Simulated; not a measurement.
# The hydrogen interstitial H_i (bond centre, by O) in La2O3 (P-3m1) at charge −1, part 2 of 2

Aim: the structure, spin and electronic states of H_i (bond centre, by O) in La2O3 (P-3m1) with charge −1. The model is a cell of 90 host atoms with 1 H put in.

Plane-wave PAW DFT, PBE; relaxation and single points of a defect supercell at fixed charge in a uniform background.

So far. Step 3 (Single point): Under PBE at the zone centre alone, the highest filled state is spread over 6 of 91 atoms, and the lowest empty one, 2.97 eV above it, is spread over 75 of 91 atoms.

### Step 4. A twin run

The first relaxation is repeated from undisplaced atoms, with a change in its input.

File qm1.try0/input.yaml:

```yaml
crystal:
  lattice:
    - [11.82171805, -9.0e-08, 0.0]
    - [-5.91085895, 10.23790819, 0.0]
    - [0.0, 0.0, 12.37571901]
  atoms:
    - { symbol: La, position: [0.22222222, 0.11111111, 0.37631461] }
    - { symbol: La, position: [0.11111111, 0.22222222, 0.12368539] }
[... 38 atom lines left out ...]
    - { symbol: La, position: [0.55555556, 0.44444444, 0.37631461] }
[... 2 atom lines left out ...]
    - { symbol: O, position: [0.44444444, 0.55555556, 0.32265614] }
[... 2 atom lines left out ...]
    - { symbol: La, position: [0.44444444, 0.55555556, 0.62368539] }
[... 3 atom lines left out ...]
    - { symbol: La, position: [0.55555556, 0.77777778, 0.37631461] }
[... 6 atom lines left out ...]
    - { symbol: O, position: [0.55555556, 0.77777778, 0.67734386] }
[... 1 atom line left out ...]
    - { symbol: O, position: [0.33333333, 0.66666667, 0.5] }
[... 9 atom lines left out ...]
    - { symbol: O, position: [0.66666667, 0.0, 0.5] }
[... 10 atom lines left out ...]
    - { symbol: La, position: [0.88888889, 0.77777778, 0.37631461] }
[... 2 atom lines left out ...]
    - { symbol: O, position: [0.77777778, 0.88888889, 0.32265614] }
[... 2 atom lines left out ...]
    - { symbol: La, position: [0.77777778, 0.88888889, 0.62368539] }
[... 2 atom lines left out ...]
    - { symbol: O, position: [0.66666667, 0.66666667, 0.5] }
    - { symbol: H, position: [0.611111, 0.722222, 0.438441] }
  host:
    repeats: [3, 3, 2]
    atoms:
      - { symbol: La, position: [0.66666667, 0.33333333, 0.75262921] }
      - { symbol: La, position: [0.33333333, 0.66666667, 0.24737079] }
      - { symbol: O, position: [0.66666667, 0.33333333, 0.35468773] }
      - { symbol: O, position: [0.33333333, 0.66666667, 0.64531227] }
      - { symbol: O, position: [0.0, 0.0, 0.0] }
total_charge: -1
basis:
  ecutwfc: 420
  xc_grid: 2
hamiltonian:
  xc: pbe
  pseudopotentials: { kind: paw, paw: { folder: soft_1 } }
kpoints:
  mp_grid: { grid: [1, 1, 1] }
scf:
  occupations: { method: fermi_dirac, width: 0.01 }
  max_iter: 100
output:
  forces: true
  charged_corrections:
    epsilon: [4.91, 4.91, 4.84]
    static_epsilon: [26.3, 26.3, 27.07]
    defect_position: [0.611111, 0.722222, 0.438441]
relax:
  f_tol: 0.01
  max_steps: 40
  escape_saddle: false
```

Launch:

```console
dft run input.yaml --threads 4 --pin off --max-ram 11304MiB --backend cpu --events-out ev --progress --plain --runs-dir out
```

The job ended after 6.3 min (4 threads of Arm Neoverse V1, shared host; peak memory 2.4 GiB; 24 min of CPU time).

The change under test: symmetric start. Keys that steer the run, such as step limits, occupations and the start, can differ too, as the input shows.

Relaxation path:

```
step  energy less that of the first step (eV)  largest force component (eV/Å)
   1                                   0.0000                         10.8283
   2                                  -2.9143                          3.2519
   3                                  -4.1769                          1.6331
   4                                  -4.8684                          1.8640
   5                                  -5.6614                          1.8321
   6                                  -6.2996                          1.5386
   7                                  -6.6853                          1.1075
   8                                  -7.0048                          0.5174
   9                                  -7.2092                          0.2565
  10                                  -7.2746                          0.1981
  11                                  -7.2538                          0.4344
  12                                  -7.2959                          0.0414
  13                                  -7.3074                          0.0404
  14                                  -7.3213                          0.0490
  15                                  -7.3246                          0.1951
  16                                  -7.3329                          0.0841
  17                                  -7.3376                          0.0496
  18                                  -7.3386                          0.0124
  19                                  -7.3386                          0.0063
```

Relaxation step 11 was tried and not accepted.

The run keeps the 2 symmetry operations that it works with, so distortions that break them were not tested.

The atoms that moved most (Å):

```
atom      dx      dy      dz  length
 H91  -0.973   0.562   1.247   1.678
 O58   0.010  -0.006   0.381   0.381
 O90   0.246  -0.142  -0.054   0.289
 O60  -0.223  -0.141  -0.053   0.270
 O70   0.011   0.264  -0.053   0.270
 O53   0.011  -0.006  -0.190   0.190
La56   0.011  -0.006   0.160   0.160
La51   0.010  -0.006  -0.138   0.138
```

With the change (symmetric start) the relaxation ends 0.000 eV above the first, level with it.

From the caveats of place-levels on the PBE run of this state at the zone centre alone, each cut to its opening words:

- charge −1: its only k-point is the zone centre, where a defect's energies can be off by tenths of an eV or more
- charge −1: its displacements don't fall off away from the defect: farther atoms stand 0.013 Å off the host's places

The relaxation ends 81 meV an atom lower, with a largest force component of 0.0063 eV/Å.

### Step 5. What came out

```yaml
charge: −1
total_moment: none, the run has no spin polarisation
energy_gained_in_the_first_finished_relaxation_of_this_state_as_set_up: 8.33 eV, from the start as set up
largest_displacement_from_the_places_given_at_the_start: 1.68 Å
neighbours_of_h91: O 2.09, La 2.15, La 2.44, La 2.44, La 2.44, O 2.60, O 2.60, O 2.60 Å
correction_by_place_levels_image_charge_and_alignment_pbe: 0.03 eV
highest_filled_state_at_the_first_k_point: spread over 6 of 91 atoms
lowest_empty_state_at_the_first_k_point: 2.97 eV above it, spread over 75 of 91 atoms
```

**Reading.** At charge −1 the cell relaxes by 8.33 eV from its start (a figure that depends in part on that start) in its first finished relaxation; after the last one (PBE) atoms stand up to 1.68 Å from the places given at the start; at the first k-point the highest filled state is spread over 6 of 91 atoms and the lowest empty one lies 2.97 eV above it. place-levels (PBE) holds charge −1 at 0 μB, and puts (+1/−1) at 2.64 eV above the valence top, with a gap of 3.84 eV. The energy fell by 8.325 eV from the randomly displaced start; against the sites as typed, H91 ends farthest off, by 1.68 Å, once the mean shift is taken out. H91 ends 1.68 Å from where it was put, so the defect's name tells the start alone. Against a neutral run at the same places, place-levels reads the difference in charge as narrow (2.12 Å where it is widest against the cell, wide from 2.14 Å); the carrier so read can be that of either run. With the change (symmetric start) the relaxation ends 0.000 eV above the first, level with it. Keep in mind: sampling at the zone centre alone can move energies of charged and open-shell states by tenths of an eV or more in cells of this size; PBE makes the gap too small and tends to spread out bound carriers; spin–orbit coupling, which can matter with heavy atoms, is left out.

[Logs are printed without paths, hosts, clocks, repeated set-up lines and the standing remarks that a program may print on its own settings, such as how far it seeks lower states.]

[Hosts, paths, dates, database ids (printed as entryN), source tags and the programs' standing remarks are cut or masked in the printed files.]

[A defect's name tells the site on which it was built; relaxed atoms can leave that site.]

[For some hosts the program warned that the k-mesh of the response run may be too coarse for force constants and the static dielectric constant; such warnings are not shown here.]
